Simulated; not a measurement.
# Calculated records

```
! title: Heat carried by phonons in BN (F-43m)
! method: DFT r2SCAN, scalar-relativistic, plane waves, PAW; PAW set soft_1
! program: unnamed code
! settings of one run: cutoff 500 eV, 12×12×12 k-mesh, fixed occupations, search for lower states off, third order supercell 4×4×4, pair cutoff 4.083 Å, distances inside cutoff 5, atoms in the supercell 128, q-mesh of the transport sums 29×29×29, isotopes natural, dipole term asked on, 4×4×4 supercell, PAW set soft 1
! notes: The program’s warnings: phonon interpolation lacks quadrupole term and rigid motions undeclared. A measured thermal conductivity near room temperature is 760 W/m/K (arXiv:1611.05714); the calculated 703 W/m/K differs by -7 %. Part of this agreement may be a cancellation, since four-phonon scattering and the shift of frequencies with temperature are both left out, and a relaxation-time value usually lies below the full solution. The conductivities include the coherence part between close branches; the shares for grains, isotopes, branches and paths are of the relaxation-time populations alone. [rest of the remark cut]
! highest frequency: 1300 cm⁻¹
! Debye temperature from the second moment: 1648 K
! κ at 300 K (relaxation time): 703.4 W/m/K
! mean free path at half of κ: 266 nm
! share of κ above the three lowest branches: 0.004
CELL_PARAMETERS angstrom
0.00000 1.80443 1.80443
1.80443 0.00000 1.80443
1.80443 1.80443 0.00000
ATOMIC_POSITIONS crystal
B 0.00000 0.00000 0.00000
N 0.75000 0.75000 0.75000
```

Measured cost of this study's runs, whether or not they are used above (r2SCAN, BN, cutoff 500 eV), all on 1 × NVIDIA GB200 (shared by up to 2 runs) with 18 threads of Arm Neoverse V2, shared host:

| run | atoms | k-mesh | supercell | third-order supercell | dense mesh | runs | wall time |
| --- | --- | --- | --- | --- | --- | --- | --- |
| SCF | 2 | 8×8×8 | – | – | – | 1 | 0.97 s |
| cell relaxation | 2 | 12×12×12 | – | – | – | 2 | 2.4 s each |
| finite-displacement phonons and thermal conductivity | 2 in the unit cell | 12×12×12 | 4×4×4 | 4×4×4 | 29×29×29 | 1 | 6.5 min |

[Logs are printed without paths, hosts, clocks, repeated set-up lines and the standing remarks that a program may print on its own settings, such as how far it seeks lower states.]

[Hosts, paths, dates, database ids (printed as entryN), source tags and the programs' standing remarks are cut or masked in the printed files.]

[A step with changed settings may run another functional than the one named; its input shows which.]
